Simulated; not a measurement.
# SiC (P6_3mc): the host for defect calculations, part 3 of 3

Aim: the runs on the perfect crystal SiC (P6_3mc) that a defect calculation needs first.

Plane-wave PAW DFT, r2SCAN; single point of the host's primitive cell on a dense mesh; PAW set soft_1 (the session's first sound run).

So far: The starting structure; Primitive cell on a dense mesh; Self-consistent run; Defect free supercell relaxed from its symmetric sites.

### 5. Defect free supercell relaxed from displaced atoms

This step: plane-wave PAW DFT, r2SCAN; relaxation of the defect-free supercell from random displacements, a test of the host's stability; PAW set soft_1.

pristine.rattled/input.yaml reads:

```yaml
crystal:
  lattice:
    - [9.0974550043, 0.0, 0.0]
    - [-4.5487275021, 7.8786271435, 0.0]
    - [0.0, 0.0, 14.8812464366]
  atoms:
    - { symbol: Si, position: [0.1111111111, 0.2222222222, 0.8329853991] }
    - { symbol: Si, position: [0.2222222222, 0.1111111111, 0.3329853991] }
    - { symbol: Si, position: [0.2222222222, 0.1111111111, 0.666501017] }
    - { symbol: Si, position: [0.1111111111, 0.2222222222, 0.166501017] }
    - { symbol: Si, position: [0.0, 0.0, 0.4997224787] }
    - { symbol: Si, position: [0.0, 0.0, 0.9997224787] }
    - { symbol: C, position: [0.0, 0.0, 0.8743669375] }
    - { symbol: C, position: [0.0, 0.0, 0.3743669375] }
    - { symbol: C, position: [0.1111111111, 0.2222222222, 0.7079966829] }
    - { symbol: C, position: [0.2222222222, 0.1111111111, 0.2079966829] }
    - { symbol: C, position: [0.2222222222, 0.1111111111, 0.5415284848] }
    - { symbol: C, position: [0.1111111111, 0.2222222222, 0.0415284848] }
    - { symbol: Si, position: [0.1111111111, 0.5555555556, 0.8329853991] }
    - { symbol: Si, position: [0.2222222222, 0.4444444444, 0.3329853991] }
    - { symbol: Si, position: [0.2222222222, 0.4444444444, 0.666501017] }
    - { symbol: Si, position: [0.1111111111, 0.5555555556, 0.166501017] }
    - { symbol: Si, position: [0.0, 0.3333333333, 0.4997224787] }
    - { symbol: Si, position: [0.0, 0.3333333333, 0.9997224787] }
    - { symbol: C, position: [0.0, 0.3333333333, 0.8743669375] }
    - { symbol: C, position: [0.0, 0.3333333333, 0.3743669375] }
    - { symbol: C, position: [0.1111111111, 0.5555555556, 0.7079966829] }
    - { symbol: C, position: [0.2222222222, 0.4444444444, 0.2079966829] }
    - { symbol: C, position: [0.2222222222, 0.4444444444, 0.5415284848] }
    - { symbol: C, position: [0.1111111111, 0.5555555556, 0.0415284848] }
    - { symbol: Si, position: [0.1111111111, 0.8888888889, 0.8329853991] }
    - { symbol: Si, position: [0.2222222222, 0.7777777778, 0.3329853991] }
    - { symbol: Si, position: [0.2222222222, 0.7777777778, 0.666501017] }
    - { symbol: Si, position: [0.1111111111, 0.8888888889, 0.166501017] }
    - { symbol: Si, position: [0.0, 0.6666666667, 0.4997224787] }
    - { symbol: Si, position: [0.0, 0.6666666667, 0.9997224787] }
[... 72 atom lines left out ...]
    - { symbol: C, position: [0.6666666667, 0.6666666667, 0.8743669375] }
    - { symbol: C, position: [0.6666666667, 0.6666666667, 0.3743669375] }
    - { symbol: C, position: [0.7777777778, 0.8888888889, 0.7079966829] }
    - { symbol: C, position: [0.8888888889, 0.7777777778, 0.2079966829] }
    - { symbol: C, position: [0.8888888889, 0.7777777778, 0.5415284848] }
    - { symbol: C, position: [0.7777777778, 0.8888888889, 0.0415284848] }
basis:
  ecutwfc: 500
  xc_grid: 2
hamiltonian:
  xc: r2scan
  pseudopotentials: { kind: paw, paw: { folder: soft_1 } }
kpoints:
  mp_grid: { grid: [1, 1, 1], shift: [0.25, 0.25, 0.25] }
scf:
  occupations: { method: fermi_dirac, width: 0.01 }
  max_iter: 80
output:
  forces: true
relax:
  f_tol: 0.01
  max_steps: 120
  random_displacement: { amplitude: 0.08, seed: 5373 }
checkpoint:
  write: "../pristine.rattled.run"
  compress: false
  write_wavefunctions: false
  write_every: 100000
```

Command:

```sh
$ dft run input.yaml --threads 4 --pin off --max-ram 15073MiB --backend cpu --events-out ev --progress --plain --runs-dir out
```

Numbers of over 12 decimals in the logs are rounded to 6 here.

Log:

```text
[...]
Crystal: 108 atoms, lattice volume = 1066.620 Å³
Basis set: ecut = 500 eV, 27187 PW (Γ), exchange–correlation on 144×144×240 points (8 copies of the dense FFT grid, shifted against one another)
Bands: 324, of which v1, the nominal top of the filled ones, is band 216 counted from 1 (215 counted from 0)
Symmetry: 1 space group operations
k-points: 1
[...]
SCF iter   1: F=—  HF=-48189.532800 eV  |F-HF|=—  |Δ(HF+E_count)|=         —  Δρ=1.43e-1  dr2=2.61e2  dr2_τ=3.10e1  ethr=3.10e-3  ⟨swp⟩=6.0  Hψ=1496  notcnv=0  defer=73
[...]
SCF iter   8: F=-48124.891808 eV  HF=-48124.891808 eV  |F-HF|=1.75e-7  |Δ(HF+E_count)|=   2.60e-6  Δρ=5.68e-6  dr2=4.22e-7  dr2_τ=5.22e-8  ethr=5.79e-10  ⟨swp⟩=5.0  Hψ=957  notcnv=0
SCF 1 converged in 8 iterations: F = -48124.891808 eV  dr2 = 4.22e-7
[...]
relax step   1: F+E_penalty+E_count = -48124.89180819 eV  Δ(F+E_penalty+E_count) = +0.000e0 eV  max|allowed force component| = 4.522e0 eV/Å  Δτ_max = 0.0000 Å  (8 SCF iters, dr2 threshold 2.50e-6 eV, accepted)
[...]
relax step   2: F+E_penalty+E_count = -48132.20480440 eV  Δ(F+E_penalty+E_count) = -7.313e0 eV  max|allowed force component| = 2.409e0 eV/Å  Δτ_max = 0.0872 Å  (6 SCF iters, dr2 threshold 1.00e-4 eV, accepted)
relax step   3: F+E_penalty+E_count = -48134.67465324 eV  Δ(F+E_penalty+E_count) = -2.470e0 eV  max|allowed force component| = 5.806e-2 eV/Å  Δτ_max = 0.0645 Å  (6 SCF iters, dr2 threshold 1.00e-4 eV, accepted)
relax step   4: F+E_penalty+E_count = -48134.67465339 eV  Δ(F+E_penalty+E_count) = -1.486e-7 eV  max|allowed force component| = 5.810e-2 eV/Å  Δτ_max = 0.0000 Å  (3 SCF iters, accepted)
relax step   5: F+E_penalty+E_count = -48134.67666317 eV  Δ(F+E_penalty+E_count) = -2.010e-3 eV  max|allowed force component| = 1.228e-2 eV/Å  Δτ_max = 0.0033 Å  (5 SCF iters, dr2 threshold 2.11e-7 eV, accepted)
SCF iter   1: F=—  HF=-48134.677009 eV  |F-HF|=—  |Δ(HF+E_count)|=         —  Δρ=6.84e-5  dr2=5.47e-5  dr2_τ=4.54e-5  ethr=1.37e-7  ⟨swp⟩=2.0  Hψ=516  notcnv=0  defer=29
[...]
SCF iter   4: F=-48134.676733 eV  HF=-48134.676733 eV  |F-HF|=6.34e-9  |Δ(HF+E_count)|=   7.57e-8  Δρ=2.06e-6  dr2=4.41e-8  dr2_τ=2.72e-9  ethr=2.31e-11  ⟨swp⟩=5.0  Hψ=1020  notcnv=0
SCF 6 converged in 4 iterations: F = -48134.676733 eV  dr2 = 4.41e-8
relax step   6: F+E_penalty+E_count = -48134.67673299 eV  Δ(F+E_penalty+E_count) = -6.982e-5 eV  max|allowed force component| = 2.029e-3 eV/Å  Δτ_max = 0.0006 Å  (4 SCF iters, accepted)
[...]
SCF iter   2: F=-48134.676733 eV  HF=-48134.676733 eV  |F-HF|=1.86e-9  |Δ(HF+E_count)|=  4.15e-10  Δρ=1.13e-6  dr2=1.18e-8  dr2_τ=2.61e-10  ethr=1.02e-11  ⟨swp⟩=3.0  Hψ=751  notcnv=0
SCF 7 converged in 2 iterations: F = -48134.676733 eV  dr2 = 1.18e-8
SCF converged after 2 iterations
Free energy (F): -48134.676733 eV
[...]
Internal energy: -48134.676733 eV  (E = F + TS)
E sigma→0 (E₀):  -48134.676733 eV
Fermi energy:    11.261531 eV
[...]
--- Forces (eV/Å), atoms counted from 1 ---
  atom   1  Si     0.00043731     0.00027670     0.00075640
  atom   2  Si     0.00070935     0.00025693    -0.00088014
  atom   3  Si    -0.00071638     0.00072438    -0.00046072
  atom   4  Si     0.00124316    -0.00152529     0.00133622
  atom   5  Si     0.00054671     0.00056560    -0.00076795
  atom   6  Si     0.00129086    -0.00037060     0.00073180
  atom   7  C      0.00072814    -0.00007791     0.00027406
  atom   8  C     -0.00029882    -0.00050871     0.00034574
  atom   9  C     -0.00001278     0.00003253     0.00067783
  atom  10  C     -0.00004795    -0.00052601     0.00031208
  atom  11  C     -0.00067454    -0.00094542     0.00016868
  atom  12  C     -0.00081786    -0.00064970    -0.00083803
  atom  13  Si     0.00011808    -0.00074018    -0.00056417
  atom  14  Si    -0.00054640    -0.00075119     0.00063872
  atom  15  Si     0.00019313     0.00015771    -0.00055625
  atom  16  Si     0.00009003    -0.00099412     0.00145680
  atom  17  Si     0.00002197     0.00057066    -0.00126288
  atom  18  Si     0.00072794    -0.00123044     0.00040850
  atom  19  C      0.00024927     0.00024343     0.00015468
  atom  20  C      0.00119306     0.00001463    -0.00020865
  atom  21  C      0.00085458     0.00070449    -0.00016570
  atom  22  C      0.00027982     0.00086583     0.00042112
  atom  23  C     -0.00033063    -0.00078786     0.00036968
  atom  24  C     -0.00031754     0.00010546    -0.00032091
  atom  25  Si    -0.00127576     0.00029363    -0.00005599
  atom  26  Si     0.00062681    -0.00007476     0.00019765
  atom  27  Si    -0.00025099    -0.00030281    -0.00188853
  atom  28  Si     0.00091095    -0.00034338     0.00080629
  atom  29  Si     0.00047505     0.00063833    -0.00068011
  atom  30  Si    -0.00015160     0.00026349     0.00050652
  atom  31  C     -0.00054158     0.00058682     0.00069755
  atom  32  C     -0.00008854    -0.00040348     0.00029831
  atom  33  C      0.00048831    -0.00061240     0.00067875
  atom  34  C     -0.00083128     0.00019935     0.00024299
  atom  35  C      0.00117715    -0.00195047     0.00037303
  atom  36  C     -0.00051277     0.00100514     0.00060987
  atom  37  Si    -0.00037432    -0.00114492     0.00079308
  atom  38  Si     0.00042954    -0.00023410    -0.00125857
  atom  39  Si    -0.00080468    -0.00027832    -0.00134441
  atom  40  Si     0.00058023    -0.00036702     0.00110788
[...]
atom  97  Si    -0.00053291    -0.00005087    -0.00015061
  atom  98  Si     0.00052239     0.00022733    -0.00063019
  atom  99  Si     0.00032585     0.00054658    -0.00124703
  atom 100  Si     0.00168178    -0.00039239     0.00119480
  atom 101  Si    -0.00006537    -0.00030848    -0.00129560
  atom 102  Si     0.00124003     0.00002462     0.00054810
  atom 103  C      0.00015859     0.00109075     0.00071120
  atom 104  C     -0.00101453     0.00041195     0.00103661
  atom 105  C      0.00079419     0.00026093     0.00119274
  atom 106  C     -0.00055860     0.00004298     0.00082446
  atom 107  C     -0.00057566    -0.00018009     0.00088022
  atom 108  C     -0.00156518    -0.00035376    -0.00009089
  max |Σ_I F_I| component: 1.06e-2 eV/Å
--- Relaxed structure (6 steps of the walk, 6 accepted, 0 SCFs on fresh bases) ---
  F+E_penalty+E_count = -48134.67673299 eV   max|allowed force component| = 2.029e-3 eV/Å
  atoms:
    - { symbol: Si, position: [0.111478, 0.220474, 0.832334] }
    - { symbol: Si, position: [0.221664, 0.110286, 0.332340] }
    - { symbol: Si, position: [0.222175, 0.109766, 0.665832] }
    - { symbol: Si, position: [0.110957, 0.220983, 0.165826] }
    - { symbol: Si, position: [-0.000459, -0.000848, 0.499035] }
    - { symbol: Si, position: [0.000345, -0.001651, 0.999026] }
    - { symbol: C, position: [0.000586, -0.001944, 0.873844] }
    - { symbol: C, position: [-0.000752, -0.000609, 0.373849] }
    - { symbol: C, position: [0.111263, 0.220674, 0.707469] }
    - { symbol: C, position: [0.221865, 0.110069, 0.207469] }
    - { symbol: C, position: [0.221957, 0.110110, 0.540956] }
    - { symbol: C, position: [0.111302, 0.220759, 0.040951] }
    - { symbol: Si, position: [0.111483, 0.553812, 0.832340] }
    - { symbol: Si, position: [0.221669, 0.443621, 0.332337] }
    - { symbol: Si, position: [0.222173, 0.443106, 0.665834] }
    - { symbol: Si, position: [0.110960, 0.554314, 0.165825] }
    - { symbol: Si, position: [-0.000461, 0.332486, 0.499038] }
    - { symbol: Si, position: [0.000347, 0.331683, 0.999028] }
    - { symbol: C, position: [0.000588, 0.331390, 0.873846] }
    - { symbol: C, position: [-0.000756, 0.332723, 0.373851] }
    - { symbol: C, position: [0.111254, 0.554005, 0.707475] }
    - { symbol: C, position: [0.221862, 0.443396, 0.207468] }
    - { symbol: C, position: [0.221955, 0.443445, 0.540956] }
    - { symbol: C, position: [0.111300, 0.554087, 0.040950] }
    - { symbol: Si, position: [0.111481, 0.887138, 0.832338] }
    - { symbol: Si, position: [0.221666, 0.776953, 0.332337] }
    - { symbol: Si, position: [0.222171, 0.776437, 0.665838] }
    - { symbol: Si, position: [0.110956, 0.887646, 0.165824] }
    - { symbol: Si, position: [-0.000462, 0.665818, 0.499034] }
    - { symbol: Si, position: [0.000344, 0.665006, 0.999026] }
    - { symbol: C, position: [0.000584, 0.664716, 0.873844] }
    - { symbol: C, position: [-0.000751, 0.666057, 0.373847] }
    - { symbol: C, position: [0.111258, 0.887343, 0.707472] }
    - { symbol: C, position: [0.221865, 0.776732, 0.207467] }
    - { symbol: C, position: [0.221949, 0.776780, 0.540957] }
    - { symbol: C, position: [0.111295, 0.887415, 0.040945] }
    - { symbol: Si, position: [0.444813, 0.220483, 0.832335] }
    - { symbol: Si, position: [0.554998, 0.110282, 0.332342] }
    - { symbol: Si, position: [0.555511, 0.109778, 0.665835] }
    - { symbol: Si, position: [0.444292, 0.220972, 0.165827] }
    - { symbol: Si, position: [0.332874, -0.000846, 0.499036] }
    - { symbol: Si, position: [0.333680, -0.001655, 0.999026] }
    - { symbol: C, position: [0.333917, -0.001942, 0.873843] }
    - { symbol: C, position: [0.332580, -0.000607, 0.373851] }
    - { symbol: C, position: [0.444597, 0.220684, 0.707472] }
    - { symbol: C, position: [0.555197, 0.110055, 0.207469] }
    - { symbol: C, position: [0.555287, 0.110113, 0.540957] }
    - { symbol: C, position: [0.444635, 0.220754, 0.040950] }
    - { symbol: Si, position: [0.444814, 0.553818, 0.832340] }
    - { symbol: Si, position: [0.555005, 0.443617, 0.332342] }
    - { symbol: Si, position: [0.555504, 0.443108, 0.665835] }
    - { symbol: Si, position: [0.444291, 0.554304, 0.165826] }
    - { symbol: Si, position: [0.332879, 0.332489, 0.499038] }
    - { symbol: Si, position: [0.333679, 0.331678, 0.999028] }
    - { symbol: C, position: [0.333919, 0.331394, 0.873845] }
    - { symbol: C, position: [0.332583, 0.332728, 0.373851] }
    - { symbol: C, position: [0.444600, 0.554019, 0.707474] }
    - { symbol: C, position: [0.555202, 0.443392, 0.207469] }
    - { symbol: C, position: [0.555290, 0.443447, 0.540958] }
    - { symbol: C, position: [0.444633, 0.554083, 0.040950] }
    - { symbol: Si, position: [0.444825, 0.887156, 0.832339] }
    - { symbol: Si, position: [0.555003, 0.776951, 0.332337] }
    - { symbol: Si, position: [0.555508, 0.776446, 0.665837] }
    - { symbol: Si, position: [0.444286, 0.887637, 0.165823] }
    - { symbol: Si, position: [0.332875, 0.665824, 0.499036] }
    - { symbol: Si, position: [0.333681, 0.665012, 0.999029] }
    - { symbol: C, position: [0.333924, 0.664730, 0.873846] }
    - { symbol: C, position: [0.332585, 0.666060, 0.373847] }
    - { symbol: C, position: [0.444596, 0.887352, 0.707471] }
    - { symbol: C, position: [0.555196, 0.776725, 0.207467] }
    - { symbol: C, position: [0.555289, 0.776779, 0.540956] }
    - { symbol: C, position: [0.444631, 0.887416, 0.040947] }
    - { symbol: Si, position: [0.778151, 0.220480, 0.832338] }
    - { symbol: Si, position: [0.888330, 0.110282, 0.332339] }
    - { symbol: Si, position: [0.888838, 0.109765, 0.665835] }
    - { symbol: Si, position: [0.777627, 0.220975, 0.165825] }
    - { symbol: Si, position: [0.666208, -0.000844, 0.499037] }
    - { symbol: Si, position: [0.667012, -0.001651, 0.999028] }
    - { symbol: C, position: [0.667257, -0.001940, 0.873845] }
    - { symbol: C, position: [0.665918, -0.000611, 0.373850] }
    - { symbol: C, position: [0.777928, 0.220674, 0.707473] }
    - { symbol: C, position: [0.888533, 0.110063, 0.207469] }
    - { symbol: C, position: [0.888620, 0.110104, 0.540957] }
    - { symbol: C, position: [0.777963, 0.220749, 0.040949] }
    - { symbol: Si, position: [0.778140, 0.553801, 0.832338] }
    - { symbol: Si, position: [0.888333, 0.443615, 0.332337] }
    - { symbol: Si, position: [0.888832, 0.443100, 0.665836] }
    - { symbol: Si, position: [0.777626, 0.554302, 0.165825] }
    - { symbol: Si, position: [0.666205, 0.332492, 0.499037] }
    - { symbol: Si, position: [0.667013, 0.331676, 0.999027] }
    - { symbol: C, position: [0.667248, 0.331382, 0.873846] }
    - { symbol: C, position: [0.665912, 0.332722, 0.373850] }
    - { symbol: C, position: [0.777921, 0.554006, 0.707474] }
    - { symbol: C, position: [0.888530, 0.443393, 0.207468] }
    - { symbol: C, position: [0.888613, 0.443441, 0.540957] }
    - { symbol: C, position: [0.777963, 0.554079, 0.040948] }
    - { symbol: Si, position: [0.778148, 0.887139, 0.832339] }
    - { symbol: Si, position: [0.888333, 0.776950, 0.332336] }
    - { symbol: Si, position: [0.888834, 0.776431, 0.665834] }
    - { symbol: Si, position: [0.777620, 0.887642, 0.165824] }
    - { symbol: Si, position: [0.666212, 0.665827, 0.499035] }
    - { symbol: Si, position: [0.667010, 0.665009, 0.999028] }
    - { symbol: C, position: [0.667250, 0.664717, 0.873845] }
    - { symbol: C, position: [0.665920, 0.666056, 0.373847] }
    - { symbol: C, position: [0.777925, 0.887340, 0.707471] }
    - { symbol: C, position: [0.888531, 0.776728, 0.207465] }
    - { symbol: C, position: [0.888621, 0.776772, 0.540955] }
    - { symbol: C, position: [0.777969, 0.887422, 0.040948] }
```

It took 1.8 min on 4 threads of Arm Neoverse V2, shared host; peak memory 2.6 GiB.

Step by step:

```
step  energy less that of the first step (eV)  largest force component (eV/Å)
   1                                   0.0000                          4.5223
   2                                  -7.3130                          2.4093
   3                                  -9.7828                          0.0581
   4                                  -9.7828                          0.0581
   5                                  -9.7849                          0.0123
   6                                  -9.7849                          0.0020
```

The atoms that moved most (Å, from the sites as typed, ahead of the random displacement, the mean shift of all atoms taken out):

```csv
atom,dx,dy,dz,length
C44,-0.009,0.005,0.001,0.011
C31,0.009,-0.005,0.001,0.011
C20,-0.009,0.005,0.001,0.011
C103,0.009,-0.005,0.001,0.011
C91,0.009,-0.005,0.001,0.011
C56,-0.009,0.005,0.001,0.011
C92,-0.009,0.005,0.001,0.011
C19,0.009,-0.005,0.001,0.011
```

The relaxation ends 91 meV an atom lower than the displaced start, with a largest force component of 0.0020 eV/Å.

### 6. Outcome

* supercell relaxed in its symmetry less the displaced and relaxed one: 0.000 eV
* energy an atom at one point at (¼, ¼, ¼) less that on the dense mesh: -0.042 eV

Step 5: The energy fell by 9.785 eV from the randomly displaced start; against the sites as typed, C44 ends farthest off, by 0.01 Å, once the mean shift is taken out. The displaced cell ends within 0.01 eV of the symmetric one relaxed in its symmetry, so no lower structure shows in this supercell. All at zero temperature.

[Logs are printed without paths, hosts, clocks, repeated set-up lines and the standing remarks that a program may print on its own settings, such as how far it seeks lower states.]

[Hosts, paths, dates, database ids (printed as entryN), source tags and the programs' standing remarks are cut or masked in the printed files.]

[Runs of the host that timed out are not shown.]

[For some hosts the program warned that the k-mesh of the response run may be too coarse for force constants and the static dielectric constant; such warnings are not always shown.]
